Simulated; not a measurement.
# Pd_Be in Be2C (Fm-3m), charge −1, part 2 of 3

How does the lattice of Be2C (Fm-3m) respond to Pd_Be at charge −1, and which states lie at the filling edge? The model is a cell of 81 host atoms with 1 Be taken out and 1 Pd put in.

Plane-wave PAW DFT, PBE; relaxation and single points of a defect supercell at fixed charge in a uniform background.

So far: Starting point; Relaxation, PBE.

### Step 3. Single point

Level of this step: plane-wave PAW DFT, PBE; single point of a charged defect supercell on the structure relaxed with PBE.

The relaxed structure is kept and the sampling changed to a 2×2×2 shifted mesh. This run also reports how far each state near the gap is spread, and the spin density at the nuclei.

The sampling is now a 2×2×2 shifted mesh.

Contents of qm1_M1.point/input.yaml:

```yaml
crystal:
  checkpoint: "../qm1_M1.relax.run"
  host: checkpoint
total_charge: -1
basis:
  ecutwfc: 420
  xc_grid: 2
hamiltonian:
  xc: pbe
kpoints:
  mp_grid: { grid: [2, 2, 2], shift: [0.5, 0.5, 0.5] }
magnetization:
  spin_polarized: true
  initial_magnetization: 1
  spin_locking: { lock_magnetization: hard }
scf:
  occupations: { method: fermi_dirac, width: 0.01 }
  max_iter: 60
output:
  forces: true
  eigenvalues: true
  charged_corrections:
    epsilon: 6.98
    static_epsilon: 14.93
    defect_position: [0.416667, 0.416667, 0.416667]
  eigenstates: { localisation: true }
  populations: true
  efg: {}
  band_densities: [{ bands: [v1, v1] }, { bands: [c1, c1] }]
  write_density: true
  write_potential: true
  volumetric_format: npy
checkpoint:
  read: "../qm1_M1.relax.run"
  write: "../qm1_M1.point.run"
  compress: false
  write_wavefunctions: false
  write_every: 100000
```

Run with:

```console
$ dft run input.yaml --threads 2 --pin off --max-ram 3768MiB --backend cpu --events-out ev --progress --plain --runs-dir out
```

Numbers of over 12 decimals in the logs are rounded to 6 here.

Log:

```text
[...]
crystal.checkpoint: the structure is that of <dir>, a `relax` run, at its step 10: its result, under pbe at a charge of -1 e; 81 atoms read, 0 with a starting moment; crystal.structure_sha256 for this input is
Pd: output.efg is read without spin–orbit coupling, which moves field gradients at and beside such atoms by some per cent and up to a factor of two; PAW files take it under magnetization.noncollinear and magnetization.spin_orbit
[...]
Crystal: 81 atoms, lattice volume = 547.374 Å³
Basis set: ecut = 420 eV, 10777 PW (Γ), exchange–correlation on 128×128×128 points (8 copies of the dense FFT grid, shifted against one another)
Bands: 198, of which v1, the nominal top of the filled ones, is band 117 counted from 1 (116 counted from 0)
Symmetry: 1 space group operations
[...]
k-points: 4 of 8 (time reversal used)
[...]
Stability of the state it starts from, as read at its close in the collinear treatment: not read negative (Ritz values of 1 − χ₀K, real part plus size of imaginary part, from 0.83 to 1.3, by its mixing steps under no symmetry); [...]
Starting moments: Σ|m| = 1 μB on 81 of 81 sites; this step starts from the density that it was given
[...]
iter 1 solved again at ethr=2.36e-4 eV; its pass at ethr=3.10e-3 eV (dr2=5.50e-1 eV) is discarded
[...]
SCF iter   9: F=-18667.809176 eV  HF=-18667.809176 eV  |F-HF|=2.44e-9  |Δ(HF+E_count)|=   7.27e-9  Δρ=4.31e-7 (↑4.31e-7 ↓4.15e-7)  dr2=4.23e-9  dr2_m=1.25e-10  M=1.000 μB ∫|m|=1.048 μB  ethr=1.18e-11  ⟨swp⟩=6.2  Hψ=6187  notcnv=0
SCF 1 converged in 9 iterations: F = -18667.809176 eV  dr2 = 4.23e-9
[...]
SCF converged after 9 iterations
[...]
Magnetization: 1.0000 μB (117.0000 up, 116.0000 down)
Absolute magnetization: 1.0490 μB (∫|ρ↑−ρ↓|, with the PAW one-centre terms)
[...]
Per-site moments (μB) at R_I (Å): [(0.00105591, 0.690612), (-0.000635782, 0.766712), (0.00363187, 0.769557), [... 78 left out ...]
Free energy (F): -18667.809176 eV
[...]
Internal energy: -18667.808433 eV  (E = F + TS)
E sigma→0 (E₀):  -18667.808804 eV
Entropy (-TS):   -0.000743 eV (-0.009 meV/atom)
Fermi energy:    10.168048 (↑ 11.117373, ↓ 10.098004) eV
[...]
--- Forces (eV/Å), atoms counted from 1 ---
  atom   1  Be    -0.26899364    -0.26966991     0.01663723
  atom   2  Be    -0.02072581    -0.02156058     0.01009767
  [... 7 atoms left out ...]
  atom  10  Be    -0.04102084     0.06257210     0.08471696
  [... 2 atoms left out ...]
  atom  13  Be    -0.08963397    -0.04307684     0.10959403
  [... 14 atoms left out ...]
  atom  28  Be     0.06264481    -0.04192615     0.08402461
  [... 2 atoms left out ...]
  atom  31  Be    -0.04295007    -0.08908282     0.10955567
  [... 5 atoms left out ...]
  atom  37  Be    -0.03080554    -0.03248369    -0.04498646
  [... 3 atoms left out ...]
  atom  41  Pd    -0.02950389    -0.03966612     0.06925476
  atom  42  C      0.38771841     0.39107433     0.28314785
  [... 2 atoms left out ...]
  atom  45  C     -0.33816157    -0.33744475     0.30641589
  [... 5 atoms left out ...]
  atom  51  C     -0.40246236     0.44413408    -0.44232503
  [... 17 atoms left out ...]
  atom  69  C      0.44183314    -0.40034645    -0.44338592
  [... 12 atoms left out ...]
  max |Σ_I F_I| component: 2.54e-5 eV/Å
--- PAW observables at the nuclei: V_zz in 10²¹ V/m², potentials from the cell's mean, atoms counted from 1 ---
  [... 18 lines on atoms farther from the defect left out ...]
  atom  10  Be V_zz =    -0.067691   η = 0.8942   by run symmetry: allowed
            electrostatic potential = -244.952797 V   contact ρ = 238.552209 e/Å³   contact ρ_s (e/Å³): all electrons -0.003011, valence -0.002549
  [... 4 lines on atoms farther from the defect left out ...]
  atom  13  Be V_zz =    +0.189010   η = 0.6569   by run symmetry: allowed
[...]
atom  28  Be V_zz =    -0.069088   η = 0.8986   by run symmetry: allowed
[...]
atom  31  Be V_zz =    +0.191099   η = 0.6521   by run symmetry: allowed
[...]
atom  37  Be V_zz =    -0.077912   η = 0.9773   by run symmetry: allowed
[...]
atom  41  Pd V_zz =    -5.632830   η = 0.6711   by run symmetry: allowed
[...]
atom  42  C  V_zz =    +0.288513   η = 0.3911   by run symmetry: allowed
[...]
atom  45  C  V_zz =    +0.967433   η = 0.3854   by run symmetry: allowed
[...]
atom  51  C  V_zz =    +0.649617   η = 0.5188   by run symmetry: allowed
[...]
atom  69  C  V_zz =    +0.650216   η = 0.5164   by run symmetry: allowed
[...]
--- Charged-cell corrections in eV (Makov–Payne, q = -1.000 e, ε = 6.980 of the electrons, 14.930 with the ions) ---
[...]
E_corr1          = +0.364204  (monopole, q²α_M/2εL)
  F Makov-Payne    = n/a  (the rows are of the electrons' constant alone; dft place-levels tells what screens the charge)
[...]
--- Band table (eV; the first three rows and the last of 8) ---
[...]
[... further k-points left out ...]
--- Löwdin populations: 81 sites ---
  site symbol       q [e]    m [muB]
     0     Be      0.5325    -0.0010
     1     Be      0.5502    -0.0009
  [... 7 atoms left out ...]
     9     Be      0.5790     0.0003
  [... 2 atoms left out ...]
    12     Be      0.5818     0.0001
  [... 14 atoms left out ...]
    27     Be      0.5791     0.0003
  [... 2 atoms left out ...]
    30     Be      0.5819     0.0001
  [... 5 atoms left out ...]
    36     Be      0.5784     0.0001
  [... 3 atoms left out ...]
    40     Pd     17.3493     0.1530
    41      C      6.2808     0.0684
  [... 2 atoms left out ...]
    44      C      6.2433     0.1313
  [... 5 atoms left out ...]
    50      C      6.2619     0.1009
  [... 17 atoms left out ...]
    68      C      6.2619     0.1009
  [... 12 atoms left out ...]
  spilling = 0.071091 (of n_electrons = 233.000000)
--- Band densities, each state counted as filled ---
  window                                       electrons  max residual (eV)  cut levels
  bands: [v1, v1]                    1.000000 + 1.000000             2.0e-4           0
  bands: [c1, c1]                    1.000000 + 1.000000             2.8e-4           0
```

It took 4.9 min on 2 threads of Arm Neoverse N1, shared host; peak memory 1.9 GiB; 9.7 min of CPU time.

Reading the cycles: dr2 is the Hartree energy of the density residual (eV), the measure of convergence; HF is the Harris–Foulkes estimate of the energy, which meets the free energy F at convergence.

Under PBE at a 2×2×2 shifted mesh the largest force component on this structure is 0.44 eV/Å, so it isn't at rest in these settings.

States next to the filling edge at the first k-point, on the run's own zero (eigenstates.tsv). The participation number counts the atoms that a state is spread over, of 81; bands count from 0.

| spin | band | energy (eV) | occupation | participation | largest share on | share |
| --- | --- | --- | --- | --- | --- | --- |
| down | 109 | 8.851 | 1.00 | 41.6 | C81 | 0.07 |
| down | 110 | 9.105 | 1.00 | 23.7 | Pd41 | 0.14 |
| down | 111 | 9.127 | 1.00 | 24.7 | Pd41 | 0.13 |
| down | 112 | 9.374 | 1.00 | 35.3 | Pd41 | 0.09 |
| down | 113 | 9.386 | 1.00 | 36.6 | Pd41 | 0.08 |
| down | 114 | 9.839 | 1.00 | 13.2 | Pd41 | 0.22 |
| down | 115 | 10.253 | 0.00 | 21.8 | Pd41 | 0.14 |
| down | 116 | 10.367 | 0.00 | 21.8 | Pd41 | 0.14 |
| down | 117 | 12.420 | 0.00 | 75.9 | C81 | 0.02 |
| down | 118 | 12.555 | 0.00 | 74.8 | Pd41 | 0.02 |
| down | 119 | 12.556 | 0.00 | 74.4 | Pd41 | 0.02 |
| up | 111 | 9.069 | 1.00 | 25.6 | Pd41 | 0.13 |
| up | 112 | 9.331 | 1.00 | 35.8 | Pd41 | 0.09 |
| up | 113 | 9.333 | 1.00 | 34.5 | Pd41 | 0.09 |
| up | 114 | 9.800 | 1.00 | 13.4 | Pd41 | 0.22 |
| up | 115 | 10.166 | 1.00 | 23.7 | Pd41 | 0.13 |
| up | 116 | 10.238 | 1.00 | 24.2 | Pd41 | 0.12 |
| up | 117 | 12.406 | 0.00 | 76.0 | C81 | 0.02 |
| up | 118 | 12.541 | 0.00 | 75.0 | Pd41 | 0.02 |
| up | 119 | 12.544 | 0.00 | 74.6 | Pd41 | 0.02 |
| up | 120 | 13.385 | 0.00 | 62.7 | Be79 | 0.03 |
| up | 121 | 13.440 | 0.00 | 61.6 | Be46 | 0.03 |

Valence electrons by atom (Löwdin), nearest atoms first, with the excess over far atoms of the same element, which can also hold differences between inequivalent host sites (the log counts sites from 0):

| atom | distance from the centre (Å) | electrons | excess |
| --- | --- | --- | --- |
| Pd41 | 0.03 | 17.349 | - |
| C51 | 2.10 | 6.262 | -0.029 |
| C69 | 2.11 | 6.262 | -0.029 |
| C42 | 2.11 | 6.281 | -0.010 |
| C45 | 2.12 | 6.243 | -0.048 |
| Be37 | 2.21 | 0.578 | 0.027 |
| Be10 | 2.21 | 0.579 | 0.027 |
| Be28 | 2.21 | 0.579 | 0.027 |

The largest moments in the atoms' spheres: Pd41 0.14, C45 0.06, C69 0.04, C51 0.04, C12 0.03, C30 0.03 μB.

Isotropic hyperfine couplings from the contact spin densities (Fermi contact term with core polarisation, no dipolar part), the largest:

| atom | isotope | distance from the centre (Å) | contact spin density (e/Å³) | A (MHz) |
| --- | --- | --- | --- | --- |
| Pd41 | 105Pd | 0.03 | -0.499 | 15.2 |
| C45 | 13C | 2.12 | 0.0487 | 8.1 |
| C69 | 13C | 2.11 | 0.0298 | 5.0 |
| C51 | 13C | 2.10 | 0.0297 | 5.0 |
| C12 | 13C | 4.72 | 0.0288 | 4.8 |
| C30 | 13C | 4.72 | 0.0288 | 4.8 |
| C39 | 13C | 4.72 | 0.0259 | 4.3 |
| C6 | 13C | 4.72 | 0.0184 | 3.1 |
| C42 | 13C | 2.11 | 0.0144 | 2.4 |
| C60 | 13C | 3.60 | 0.0134 | 2.2 |

Spin density in the ac plane at fractional y = 0.417, through the centre, with atoms of Be and Pd within 0.45 Å of it.

Values in e/Å³, 13 rows by 16 columns, each cell a mean:
```
0.01 0.00 0.00 0.00 0.00 0.01 0.00 0.00 0.00 0.00 0.00 0.00 0.00 0.00 0.00 0.01
0.01 0.00 0.00 0.00 0.00 0.01 0.00 0.00 0.00 0.00 0.00 0.00 0.00 0.00 0.00 0.00
0.00 0.00 0.00 0.00 0.00 0.00 0.00 0.00 0.00 0.00 0.00 0.00 0.00 0.00 0.00 0.00
0.00 0.00 0.00 0.01 0.01 0.00 0.00 0.00 0.00 0.00 0.00 0.00 0.00 0.00 0.00 0.00
0.00 0.00 0.00 0.00 0.01 0.01 0.01 0.00 0.00 0.00 0.00 0.00 0.00 0.00 0.00 0.00
0.00 0.00 0.00 0.00 0.01 0.00 0.00 0.00 0.00 0.00 0.00 0.00 0.00 0.00 0.00 0.00
0.00 0.00 0.00 0.00 0.01 0.04 0.10 0.01 0.00 0.00 0.00 0.00 0.00 0.00 0.00 0.00
0.00 0.00 0.00 0.00 0.00 0.03 0.07 0.09 0.01 0.00 0.00 0.00 0.00 0.00 0.00 0.00
0.00 0.00 0.00 0.01 0.00 0.00 0.02 0.07 0.02 0.00 0.01 0.00 0.00 0.00 0.00 0.00
0.00 0.00 0.00 0.00 0.01 0.01 0.00 0.01 0.01 0.00 0.01 0.01 0.00 0.00 0.00 0.00
0.00 0.00 0.00 0.00 0.00 0.01 0.00 0.00 0.00 0.00 0.00 0.01 0.01 0.00 0.00 0.00
0.00 0.00 0.00 0.00 0.00 0.00 0.00 0.00 0.00 0.00 0.00 0.00 0.00 0.00 0.00 0.00
0.00 0.00 0.00 0.00 0.00 0.00 0.00 0.00 0.00 0.00 0.00 0.00 0.00 0.00 0.01 0.00
```
Columns run along a (9.2 Å), rows up along c (9.2 Å). Atoms in or near the plane, at fractional coordinates: Be at (0.08, 0.08), Be at (0.09, 0.41), Be at (0.09, 0.75), Be at (0.41, 0.08), Pd at (0.42, 0.42), Be at (0.41, 0.75), Be at (0.75, 0.08), Be at (0.75, 0.41), Be at (0.75, 0.75).

Valence density in the ac plane at fractional y = 0.417, through the centre, with atoms of Be and Pd within 0.45 Å of it. It is the smooth field of the valence electrons, not physical close to the nuclei.

Ten steps, logarithmic in the rise over the least value, from '0' (0 e/Å³) to '9' (13 e/Å³), each cell a mean:
```
43211234443111234432112344
43210123443100123432101134
33210012332100012332100012
22210001222110001222100001
11111111111111001111110011
10012222210011122110011221
21012333321012233221012333
32112234432112344432112344
43211233432111234432112344
43210122332100123432101234
33210012333210012332100012
22110013566521001222100001
11111013689862101111110001
10011112589985211110011221
22012222369996322221012333
32112333346776333332112344
43211234433444333443212344
43211133432222123443211234
33210012332110012333210012
22210001222100001222210001
11111001111110001111111011
10011122110011111110011222
22012233321012233221012333
32112334432112344332112344
```
Columns run along a (9.2 Å), rows up along c (9.2 Å). Atoms in or near the plane, at fractional coordinates: Be at (0.08, 0.08), Be at (0.09, 0.41), Be at (0.09, 0.75), Be at (0.41, 0.08), Pd at (0.42, 0.42), Be at (0.41, 0.75), Be at (0.75, 0.08), Be at (0.75, 0.41), Be at (0.75, 0.75).

Electrostatic potential energy in the ac plane at fractional y = 0.417, through the centre, with atoms of Be and Pd within 0.45 Å of it. With pseudopotentials it is smooth inside the atoms' cores, unlike the true potential.

Ten even steps from '0' (-38 eV) to '9' (11 eV), each cell a mean:
```
79999997689989986689999986
89999999889999998789999998
99999999999999999999999999
87899999877899999878999999
63369999842489999733689999
61027999840058999720169999
85126898973138999862148999
88657987887668987887568877
79999998899999986689989986
89999999999999998789999998
99999999888999999999999999
88899998633699999888999999
63479998400049999743699999
61037999500006999730169999
84116999830003899962148999
88657888984214898886568887
79989987898767998789889986
89999998899999999889999998
89999999999999999989999999
87899999878999999878999999
53379999843589999743589998
61027999840059999830169999
84116999973138999962148999
88657887787558987887568877
```
Columns run along a (9.2 Å; values clipped at the 3rd and 97th percentile), rows up along c (9.2 Å). Atoms in or near the plane, at fractional coordinates: Be at (0.08, 0.08), Be at (0.09, 0.41), Be at (0.09, 0.75), Be at (0.41, 0.08), Pd at (0.42, 0.42), Be at (0.41, 0.75), Be at (0.75, 0.08), Be at (0.75, 0.41), Be at (0.75, 0.75).

(Part 2 of 3 ends here.)

[Logs are printed without paths, hosts, clocks, repeated set-up lines and the standing remarks that a program may print on its own settings, such as how far it seeks lower states.]

[Hosts, paths, dates, database ids (printed as entryN), source tags and the programs' standing remarks are cut or masked in the printed files.]

[A defect's name tells the site on which it was built; relaxed atoms can leave that site.]

[For some hosts the program warned that the k-mesh of the response run may be too coarse for force constants and the static dielectric constant; such warnings are not shown here.]
